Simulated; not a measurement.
**Surface bands of Cu(110), 11 layers**

Aim: the slab bands of Cu(110), 11 layers, with their weight on the outer layers.

Calculated with an electronic-structure code; plane-wave DFT, PBEsol, built-in PAW, in the first sound run; inputs show where later runs differ.

**Measured values to reproduce.**

For Cu (clean (110) face, a compiled value), “Anisotropic work function of elemental crystals” (2019, arxiv:1902.07811) quotes earlier work: work function (clean (110) face, a compiled value) 4.56 eV.

## Step 1: The structure

The cell holds 11 atoms: 11 Cu. Its edges and angles: a = 3.610 Å, b = 2.553 Å, c = 30.763 Å, α = 90.0°, β = 90.0°, γ = 90.0°. Vacuum lies along c.

## Step 2: Relaxation

The structure is relaxed first, because levels and dipoles at a surface follow the positions of the outer atoms.

The input, input.yaml:

```yaml
crystal:
  lattice:
    - [3.61, 0.0, 0.0]
    - [0.0, 2.5526554801, 0.0]
    - [0.0, 0.0, 30.7632774004]
  atoms:
    - { symbol: Cu, position: [0.0, 0.0, 0.2925566052] }
    - { symbol: Cu, position: [0.5, 0.5, 0.3340452841] }
    - { symbol: Cu, position: [0.0, 0.0, 0.3755339631] }
    - { symbol: Cu, position: [0.5, 0.5, 0.4170226421] }
    - { symbol: Cu, position: [0.0, 0.0, 0.458511321] }
    - { symbol: Cu, position: [0.5, 0.5, 0.5] }
    - { symbol: Cu, position: [0.0, 0.0, 0.541488679] }
    - { symbol: Cu, position: [0.5, 0.5, 0.5829773579] }
    - { symbol: Cu, position: [0.0, 0.0, 0.6244660369] }
    - { symbol: Cu, position: [0.5, 0.5, 0.6659547159] }
    - { symbol: Cu, position: [0.0, 0.0, 0.7074433948] }
kpoints:
  mp_grid: { grid: [12, 16, 1] }
hamiltonian:
  xc: pbesol
scf:
  occupations: { method: fermi_dirac, width: 0.1 }
  convergence: { dr2_threshold: 1.0e-08 }
efield:
  axis: 3
  dipole_correction: true
  ramp_position: 0.97
  ramp_width: 0.06
relax:
  f_tol: 0.01
  max_steps: 60
  constraints: [{ sites: [3, 4, 5, 6, 7] }]
output:
  write_potential: true
  write_density: true
  volumetric_format: npy
```

Command:

```
$ dft run input.yaml --threads 4 --pin off --max-ram 12288MiB --backend cpu --events-out ev --progress --plain --runs-dir out
```

Numbers of over 12 decimals in the logs are rounded to 6 here.

Output:

```text
Engine: dft, aarch64-unknown-linux-gnu
Pseudopotentials: kind: paw
Pseudopotential: Cu, paw, valence charge 19, recommended cutoff 420 eV (normal), Cu.paw
Functional definition: PBEsol
  exchange = pbesol_x
  correlation = pbesol_c
Crystal: 11 atoms, lattice volume = 283.486 Å³
Basis set: ecut = 420 eV, 5563 PW (Γ), exchange–correlation on 50×36×432 points (8 copies of the dense FFT grid, shifted against one another)
Bands: 126, of which v1, the nominal top of the filled ones, is band 105 counted from 1 (104 counted from 0)
Symmetry: 4 space group operations
k-points: 63 of 192
Non-local potential: Cu, projectors of the file, l = 0: 3, l = 1: 2, l = 2: 3, l = 3: 1
PAW form: soft (Blöchl's): semilocal exchange-correlation on the pseudo side does not see the compensation charge
PAW frozen core: Cu, regenerated for the run's functional, and the local potential with it (the file was generated under x = pbe(κ = 0.804, μ = 0.219515), c = pbe(β = 0.066725))
PAW one-centre angular grid: Cu, 590 points (default); XC on 64 Gauss nodes
Initial density: superposition of atomic densities (neutral atoms: chi_scale 0, normalization atom), corrected by the library's trained network
Initial wavefunctions: pseudopotential atomic-orbital guess
Functional: x = pbesol(κ = 0.804, μ = 0.123457), c = pbesol(β = 0.046)
SCF iter   1: F=—  HF=-72474.234992 eV  |F-HF|=—  |Δ(HF+E_count)|=         —  Δρ=1.47e-2  dr2=5.73e-1  ethr=1.77e-3  p=0.000 e·Å  D=5.31e-13 V/Å  ΔV_dip=-0.00 eV  dr2_dipole=1.95e-8  V_vac-E_F(+/−)=4.27/4.27 eV  ⟨swp⟩=6.9  Hψ=32058  notcnv=0  defer=341
efield: sawtooth ramp at fractional position 0.9700 (set: `efield.ramp_position`, or a place that a band, a saddle search or an elastic batch's reference lends), width 0.0600; the density the first Hamiltonian is built on has a dipole p = 0.000 e·Å; the dipole correction subtracts the counter field D = 5.31e-13 V/Å, which shifts the + side's vacuum level by -0.00 eV against the − side's; the planar-averaged density in the ramp window peaks in size at 5.7e-6 e/Å³
preconditioner: auto → LDOS  [metal: Δε(μ)=0.007 eV  Ē_g=8.575 eV  σ=0.100 eV  W_gap=0.02  n_scr=76 (ndim 8)  ℏωp=24.3 eV  f_vac=0.511  D(μ)=3.66/eV (n_scr^D=14)  β→1.0]
SCF iter   2: F=—  HF=-72474.890063 eV  |F-HF|=—  |Δ(HF+E_count)|=   6.55e-1  Δρ=4.23e-2  dr2=2.73e0  ethr=2.74e-4  p=0.000 e·Å  D=1.02e-5 V/Å  ΔV_dip=-0.00 eV  dr2_dipole=8.40e-8  V_vac-E_F(+/−)=4.54/4.54 eV  ⟨swp⟩=3.0  Hψ=19430  notcnv=0  defer=640  recentre
SCF iter   3: F=—  HF=-72474.168174 eV  |F-HF|=—  |Δ(HF+E_count)|=   7.22e-1  Δρ=3.42e-3  dr2=2.80e-2  ethr=2.74e-4  p=0.000 e·Å  D=3.95e-6 V/Å  ΔV_dip=-0.00 eV  dr2_dipole=9.24e-9  V_vac-E_F(+/−)=4.38/4.38 eV  ⟨swp⟩=2.8  Hψ=16528  notcnv=0  defer=644
SCF iter   4: F=—  HF=-72474.162843 eV  |F-HF|=—  |Δ(HF+E_count)|=   5.33e-3  Δρ=1.16e-3  dr2=2.97e-3  ethr=1.34e-5  p=0.000 e·Å  D=9.24e-7 V/Å  ΔV_dip=-0.00 eV  dr2_dipole=5.71e-10  V_vac-E_F(+/−)=4.41/4.41 eV  ⟨swp⟩=2.7  Hψ=12921  notcnv=0  defer=637
SCF iter   5: F=—  HF=-72474.162477 eV  |F-HF|=—  |Δ(HF+E_count)|=   3.66e-4  Δρ=2.92e-4  dr2=1.55e-4  ethr=1.42e-6  p=0.000 e·Å  D=9.76e-7 V/Å  ΔV_dip=-0.00 eV  dr2_dipole=5.55e-10  V_vac-E_F(+/−)=4.41/4.41 eV  ⟨swp⟩=2.0  Hψ=10975  notcnv=0  defer=637
SCF iter   6: F=—  HF=-72474.162546 eV  |F-HF|=—  |Δ(HF+E_count)|=   6.87e-5  Δρ=1.14e-4  dr2=2.94e-5  ethr=7.40e-8  p=0.000 e·Å  D=6.11e-7 V/Å  ΔV_dip=-0.00 eV  dr2_dipole=1.20e-10  V_vac-E_F(+/−)=4.42/4.42 eV  ⟨swp⟩=2.8  Hψ=11967  notcnv=0  defer=637
SCF iter   7: F=—  HF=-72474.162587 eV  |F-HF|=—  |Δ(HF+E_count)|=   4.16e-5  Δρ=7.52e-5  dr2=1.12e-5  ethr=1.41e-8  p=0.000 e·Å  D=2.05e-7 V/Å  ΔV_dip=-0.00 eV  dr2_dipole=1.20e-13  V_vac-E_F(+/−)=4.42/4.42 eV  ⟨swp⟩=2.0  Hψ=11235  notcnv=0  defer=637
SCF iter   8: F=—  HF=-72474.162662 eV  |F-HF|=—  |Δ(HF+E_count)|=   7.44e-5  Δρ=2.79e-5  dr2=1.39e-6  ethr=5.34e-9  p=0.000 e·Å  D=5.72e-8 V/Å  ΔV_dip=-0.00 eV  dr2_dipole=2.03e-14  V_vac-E_F(+/−)=4.42/4.42 eV  ⟨swp⟩=2.0  Hψ=11385  notcnv=0  defer=637
SCF iter   9: F=—  HF=-72474.162662 eV  |F-HF|=—  |Δ(HF+E_count)|=   7.47e-8  Δρ=1.42e-5  dr2=3.28e-7  ethr=6.64e-10  p=0.000 e·Å  D=1.17e-8 V/Å  ΔV_dip=-0.00 eV  dr2_dipole=9.53e-14  V_vac-E_F(+/−)=4.42/4.42 eV  ⟨swp⟩=2.2  Hψ=11162  notcnv=0  defer=637
SCF iter  10: F=—  HF=-72474.162662 eV  |F-HF|=—  |Δ(HF+E_count)|=   1.52e-7  Δρ=8.21e-6  dr2=1.70e-7  ethr=1.57e-10  p=0.000 e·Å  D=2.11e-8 V/Å  ΔV_dip=-0.00 eV  dr2_dipole=3.36e-15  V_vac-E_F(+/−)=4.42/4.42 eV  ⟨swp⟩=2.1  Hψ=11512  notcnv=0  defer=637
SCF iter  11: F=—  HF=-72474.162662 eV  |F-HF|=—  |Δ(HF+E_count)|=   1.52e-7  Δρ=2.92e-6  dr2=2.61e-8  ethr=8.15e-11  p=0.000 e·Å  D=5.06e-9 V/Å  ΔV_dip=-0.00 eV  dr2_dipole=1.22e-14  V_vac-E_F(+/−)=4.42/4.42 eV  ⟨swp⟩=2.0  Hψ=10060  notcnv=0  defer=637
SCF iter  12: F=-72474.162662 eV  HF=-72474.162662 eV  |F-HF|=8.03e-9  |Δ(HF+E_count)|=   4.81e-8  Δρ=1.85e-6  dr2=8.97e-9  ethr=4.78e-12  p=0.000 e·Å  D=6.56e-9 V/Å  ΔV_dip=-0.00 eV  dr2_dipole=2.47e-13  V_vac-E_F(+/−)=4.42/4.42 eV  ⟨swp⟩=9.2  Hψ=52195  notcnv=0
SCF 1 converged in 12 iterations: F = -72474.162662 eV  dr2 = 8.97e-9
  greatest PAW one-centre occupation: 1.000 electrons in one spin orbital (limit 2), on the Cu atom at site 10 (counted from 0), in its partial waves of l = 0
relax step   1: F+E_penalty+E_count = -72474.16266222 eV  Δ(F+E_penalty+E_count) = +0.000e0 eV  max|allowed force component| = 7.032e-1 eV/Å  Δτ_max = 0.0000 Å  (12 SCF iters, accepted)
Initial density: handed on by an earlier stage of this run
Initial wavefunctions: those handed on with the density
iter 1 solved again at ethr=5.83e-5 eV; its pass at ethr=3.10e-3 eV (dr2=1.22e-1 eV) is discarded
SCF iter   1: F=—  HF=-72474.281462 eV  |F-HF|=—  |Δ(HF+E_count)|=         —  Δρ=7.85e-3  dr2=1.12e-1  ethr=5.83e-5  p=0.000 e·Å  D=6.56e-9 V/Å  ΔV_dip=-0.00 eV  dr2_dipole=6.91e-12  V_vac-E_F(+/−)=4.41/4.41 eV  ⟨swp⟩=2.0  Hψ=29523  notcnv=0  defer=627
efield: sawtooth ramp at fractional position 0.9700 (set: `efield.ramp_position`, or a place that a band, a saddle search or an elastic batch's reference lends), width 0.0600; the density the first Hamiltonian is built on has a dipole p = 0.000 e·Å; the dipole correction subtracts the counter field D = 6.56e-9 V/Å, which shifts the + side's vacuum level by -0.00 eV against the − side's; the planar-averaged density in the ramp window peaks in size at 1.2e-5 e/Å³
preconditioner: auto → LDOS  [metal: Δε(μ)=0.014 eV  Ē_g=8.764 eV  σ=0.100 eV  W_gap=0.04  n_scr=76 (ndim 8)  ℏωp=24.3 eV  f_vac=0.516  D(μ)=3.43/eV (n_scr^D=14)  β→1.0]
[...]
SCF iter   1: F=—  HF=-72474.302394 eV  |F-HF|=—  |Δ(HF+E_count)|=         —  Δρ=1.42e-3  dr2=3.32e-3  ethr=1.47e-5  p=0.000 e·Å  D=2.05e-9 V/Å  ΔV_dip=-0.00 eV  dr2_dipole=1.37e-15  V_vac-E_F(+/−)=4.48/4.48 eV  ⟨swp⟩=3.5  Hψ=17288  notcnv=0  defer=638
efield: sawtooth ramp at fractional position 0.9700 (set: `efield.ramp_position`, or a place that a band, a saddle search or an elastic batch's reference lends), width 0.0600; the density the first Hamiltonian is built on has a dipole p = 0.000 e·Å; the dipole correction subtracts the counter field D = 2.05e-9 V/Å, which shifts the + side's vacuum level by -0.00 eV against the − side's; the planar-averaged density in the ramp window peaks in size at 1.4e-5 e/Å³
preconditioner: auto → LDOS  [metal: Δε(μ)=0.013 eV  Ē_g=8.884 eV  σ=0.100 eV  W_gap=0.03  n_scr=76 (ndim 8)  ℏωp=24.3 eV  f_vac=0.523  D(μ)=3.40/eV (n_scr^D=14)  β→1.0]
SCF iter   2: F=—  HF=-72474.301569 eV  |F-HF|=—  |Δ(HF+E_count)|=   8.25e-4  Δρ=1.03e-3  dr2=1.95e-3  ethr=1.59e-6  p=0.000 e·Å  D=2.33e-8 V/Å  ΔV_dip=-0.00 eV  dr2_dipole=3.47e-13  V_vac-E_F(+/−)=4.48/4.48 eV  ⟨swp⟩=2.1  Hψ=15297  notcnv=0  defer=638
SCF iter   3: F=—  HF=-72474.301785 eV  |F-HF|=—  |Δ(HF+E_count)|=   2.16e-4  Δρ=1.34e-3  dr2=3.03e-3  ethr=9.34e-7  p=-0.000 e·Å  D=-3.60e-9 V/Å  ΔV_dip=0.00 eV  dr2_dipole=8.18e-13  V_vac-E_F(+/−)=4.47/4.47 eV  ⟨swp⟩=2.7  Hψ=14079  notcnv=0  defer=638
SCF iter   4: F=—  HF=-72474.301198 eV  |F-HF|=—  |Δ(HF+E_count)|=   5.87e-4  Δρ=2.82e-4  dr2=1.44e-4  ethr=9.34e-7  p=-0.000 e·Å  D=-9.16e-9 V/Å  ΔV_dip=0.00 eV  dr2_dipole=1.24e-13  V_vac-E_F(+/−)=4.47/4.47 eV  ⟨swp⟩=2.0  Hψ=11427  notcnv=0  defer=638
SCF iter   5: F=—  HF=-72474.301179 eV  |F-HF|=—  |Δ(HF+E_count)|=   1.90e-5  Δρ=9.80e-5  dr2=1.56e-5  ethr=6.88e-8  p=-0.000 e·Å  D=-5.24e-9 V/Å  ΔV_dip=0.00 eV  dr2_dipole=2.04e-13  V_vac-E_F(+/−)=4.48/4.48 eV  ⟨swp⟩=2.1  Hψ=11397  notcnv=0  defer=638
SCF iter   6: F=—  HF=-72474.301216 eV  |F-HF|=—  |Δ(HF+E_count)|=   3.65e-5  Δρ=1.54e-5  dr2=4.05e-7  ethr=7.44e-9  p=-0.000 e·Å  D=-2.80e-9 V/Å  ΔV_dip=0.00 eV  dr2_dipole=5.88e-14  V_vac-E_F(+/−)=4.48/4.48 eV  ⟨swp⟩=2.0  Hψ=12853  notcnv=0  defer=638
SCF iter   7: F=—  HF=-72474.301218 eV  |F-HF|=—  |Δ(HF+E_count)|=   2.46e-6  Δρ=1.15e-5  dr2=3.20e-7  ethr=1.94e-10  p=-0.000 e·Å  D=-6.63e-9 V/Å  ΔV_dip=0.00 eV  dr2_dipole=1.98e-13  V_vac-E_F(+/−)=4.48/4.48 eV  ⟨swp⟩=3.0  Hψ=16460  notcnv=0  defer=638
SCF iter   8: F=—  HF=-72474.301219 eV  |F-HF|=—  |Δ(HF+E_count)|=   2.53e-7  Δρ=7.79e-6  dr2=1.21e-7  ethr=1.53e-10  p=-0.000 e·Å  D=-1.25e-9 V/Å  ΔV_dip=0.00 eV  dr2_dipole=1.33e-13  V_vac-E_F(+/−)=4.48/4.48 eV  ⟨swp⟩=2.0  Hψ=10585  notcnv=0  defer=638
SCF iter   9: F=—  HF=-72474.301219 eV  |F-HF|=—  |Δ(HF+E_count)|=   4.38e-8  Δρ=1.63e-6  dr2=1.03e-8  ethr=5.78e-11  p=-0.000 e·Å  D=-7.64e-10 V/Å  ΔV_dip=0.00 eV  dr2_dipole=2.36e-15  V_vac-E_F(+/−)=4.48/4.48 eV  ⟨swp⟩=2.0  Hψ=10758  notcnv=0  defer=638
SCF iter  10: F=-72474.301219 eV  HF=-72474.301219 eV  |F-HF|=1.54e-8  |Δ(HF+E_count)|=   5.02e-9  Δρ=6.83e-7  dr2=7.93e-10  ethr=4.78e-12  p=-0.000 e·Å  D=-2.75e-9 V/Å  ΔV_dip=0.00 eV  dr2_dipole=6.87e-16  V_vac-E_F(+/−)=4.48/4.48 eV  ⟨swp⟩=9.0  Hψ=50374  notcnv=0
SCF 5 converged in 10 iterations: F = -72474.301219 eV  dr2 = 7.93e-10
relax step   5: F+E_penalty+E_count = -72474.30121868 eV  Δ(F+E_penalty+E_count) = -1.158e-3 eV  max|allowed force component| = 8.131e-3 eV/Å  Δτ_max = 0.0110 Å  (10 SCF iters, accepted)
NSCF: frozen V_eff on 63 k-points
the search or the solves at the SCF's close may have found levels that the self-consistency loop had missed (the run counts none). By its estimate they hold under 1e-12 electrons; where the run keeps them, the occupations were computed again with them
the band table was solved once a step of the walk had ended and its energy, with any forces and stress, was formed, with the checks that follow a solve (40094 applications of the Hamiltonian). They found nothing against the state; the energy, forces and stress were not computed again (output.eigenvalues in the input reference)
WARN: The output density's exchange-correlation potential varies sharply where the density is thin. Do not read a vacuum level from v_tot or v_xc, or from such a field of the output density. On a cell that repeats whose density bears no net charge and no dipole along the vacuum's axis use v_es (v_loc + v_h of the components); under efield.dipole_correction with no amplitude use v_es + v_field, which holds any externa [...]
SCF converged after 10 iterations
Free energy (F): -72474.301219 eV
Harris-Foulkes:  -72474.301219 eV  (|F-HF|=1.54e-8)
Internal energy: -72474.189527 eV  (E = F + TS)
E sigma→0 (E₀):  -72474.245373 eV
Entropy (-TS):   -0.111692 eV (-10.154 meV/atom)
Fermi energy:    5.200386 eV
Dipole field:    D = -0.000000 V/Å  (p = -0.000000 e·Å, saw-weighted, corrected)
Work function:   Φ+ = 4.4770 eV   Φ− = 4.4770 eV
Levels:          The Fermi level and band energies are counted from a zero that moves with the ramp; work functions are not
--- Per-component energies (eV) ---
  E_band       = -6342.229160
  E_kinetic    = 3301.951938
  E_local      = -717693.581639  (includes V_loc(G=0)·N_el)
  E_nonlocal   = 4314.876092
  E_hartree    = 354978.133345
  E_xc         = -976.311330
  E_vxc        = -1265.271873  (∫ρ·V_xc dr)
  E_paw        = -17896.573425  (= ΣΔE_a)
  E_vpaw       = -4956.475271  (= ΣTr[D̂ρ^β])
  E_aug_tail   = 0.002773  (compensation charges beyond the density's cutoff)
  E_efield     = 0.000000  (sawtooth field / dipole correction)
  E_vefield    = 0.000000  (∫n·V_field dr)
  E_ewald      = 301495.044494
  E_core_change = 2.268224  (= ΣΔE_core)
  E_smearing   = -0.111692  (= −TS)
  E_closure    = -0.000000  (closes the sum)
  Σ components = -72474.301219   (vs F -72474.301219, Δ=0.00e0)
--- Forces (eV/Å), atoms counted from 1 ---
  atom   1  Cu     0.00000000     0.00000000    -0.00813080
  atom   2  Cu     0.00000000     0.00000000    -0.00266232
  atom   3  Cu     0.00000000     0.00000000     0.00216052
  atom   4  Cu     0.00000000     0.00000000     0.22931542
  atom   5  Cu     0.00000000     0.00000000     0.13293144
  atom   6  Cu     0.00000000     0.00000000     0.00000002
  atom   7  Cu     0.00000000     0.00000000    -0.13293120
  atom   8  Cu     0.00000000     0.00000000    -0.22931494
  atom   9  Cu     0.00000000     0.00000000    -0.00216076
  atom  10  Cu     0.00000000     0.00000000     0.00266212
  atom  11  Cu     0.00000000     0.00000000     0.00813040
  max |Σ_I F_I| component: 9.04e-8 eV/Å
--- Band table (eV; the first three rows and the last of 63) ---
  k-point 0: bands = [... 101 lower, 3.7904, 3.8372, 3.8404, 4.4287, 5.4496, 6.9047, 7.0374, 7.8450, ... 17 higher]
  k-point 1: bands = [... 101 lower, 3.7850, 3.8147, 3.8266, 4.4697, 5.5191, 7.1183, 7.1384, 8.0264, ... 17 higher]
  k-point 2: bands = [... 101 lower, 3.7870, 3.7955, 3.8671, 4.5920, 5.7259, 7.3547, 7.7517, 8.5328, ... 17 higher]
  k-point 62: bands = [... 101 lower, 5.5564, 5.6984, 6.8488, 7.0254, 8.2446, 8.4912, 8.9756, 8.9963, ... 17 higher]
--- Relaxed structure (5 steps of the walk, 4 accepted, 0 SCFs on fresh bases) ---
  F+E_penalty+E_count = -72474.30121868 eV   max|allowed force component| = 8.131e-3 eV/Å
  atoms:
    - { symbol: Cu, position: [0.0, 0.0, 0.299228] }
    - { symbol: Cu, position: [0.5, 0.5, 0.335143] }
    - { symbol: Cu, position: [0.0, 0.0, 0.377651] }
    - { symbol: Cu, position: [0.5, 0.5, 0.417023] }
    - { symbol: Cu, position: [0.0, 0.0, 0.458511] }
    - { symbol: Cu, position: [0.5, 0.5, 0.5] }
    - { symbol: Cu, position: [0.0, 0.0, 0.541489] }
    - { symbol: Cu, position: [0.5, 0.5, 0.5829773579] }
    - { symbol: Cu, position: [0.0, 0.0, 0.622349] }
    - { symbol: Cu, position: [0.5, 0.5, 0.664857] }
    - { symbol: Cu, position: [0.0, 0.0, 0.700773] }
```

Elapsed: 6.2 min, on 4 threads of Arm Neoverse V2, shared host; peak memory 1.9 GiB; 25 min of CPU time.

The steps of the relaxation:

| step | energy less that of the first step (eV) | largest force component (eV/Å) |
| --- | --- | --- |
| 1 | 0.0000 | 0.7032 |
| 2 | -0.0894 | 0.4384 |
| 3 | -0.1374 | 0.0722 |
| 4 | -0.1362 | 0.1246 |
| 5 | -0.1386 | 0.0081 |

Relaxation step 4 was tried and not accepted.

The run keeps the 4 symmetry operations that it works with, so distortions that break them were not tested.

The atoms that moved most (Å):

| atom | dx | dy | dz | length |
| --- | --- | --- | --- | --- |
| Cu1 | 0.000 | 0.000 | 0.205 | 0.205 |
| Cu11 | 0.000 | 0.000 | -0.205 | 0.205 |
| Cu3 | 0.000 | 0.000 | 0.065 | 0.065 |
| Cu9 | 0.000 | 0.000 | -0.065 | 0.065 |
| Cu2 | 0.000 | 0.000 | 0.034 | 0.034 |
| Cu10 | 0.000 | 0.000 | -0.034 | 0.034 |

Numbers from this step:

* energy at zero smearing: -72474.2454 eV
* work function, upper face: 4.477 eV

The relaxation took 5 steps and lowered the energy by 0.14 eV; the largest force on the free atoms ends at 0.0081 eV/Å.

The work function of the upper face is 4.48 eV.

[end of part 1 of 3]

[Logs are printed without paths, hosts, clocks, repeated set-up lines and the standing remarks that a program may print on its own settings, such as how far it seeks lower states.]

[Hosts, paths, dates, database ids (printed as entryN), source tags and the programs' standing remarks are cut or masked in the printed files.]

[Maps of the electrostatic potential energy from the program leave out the sawtooth potential of an applied field or a dipole correction, so their vacuum need not be flat; planar profiles and work functions include it.]
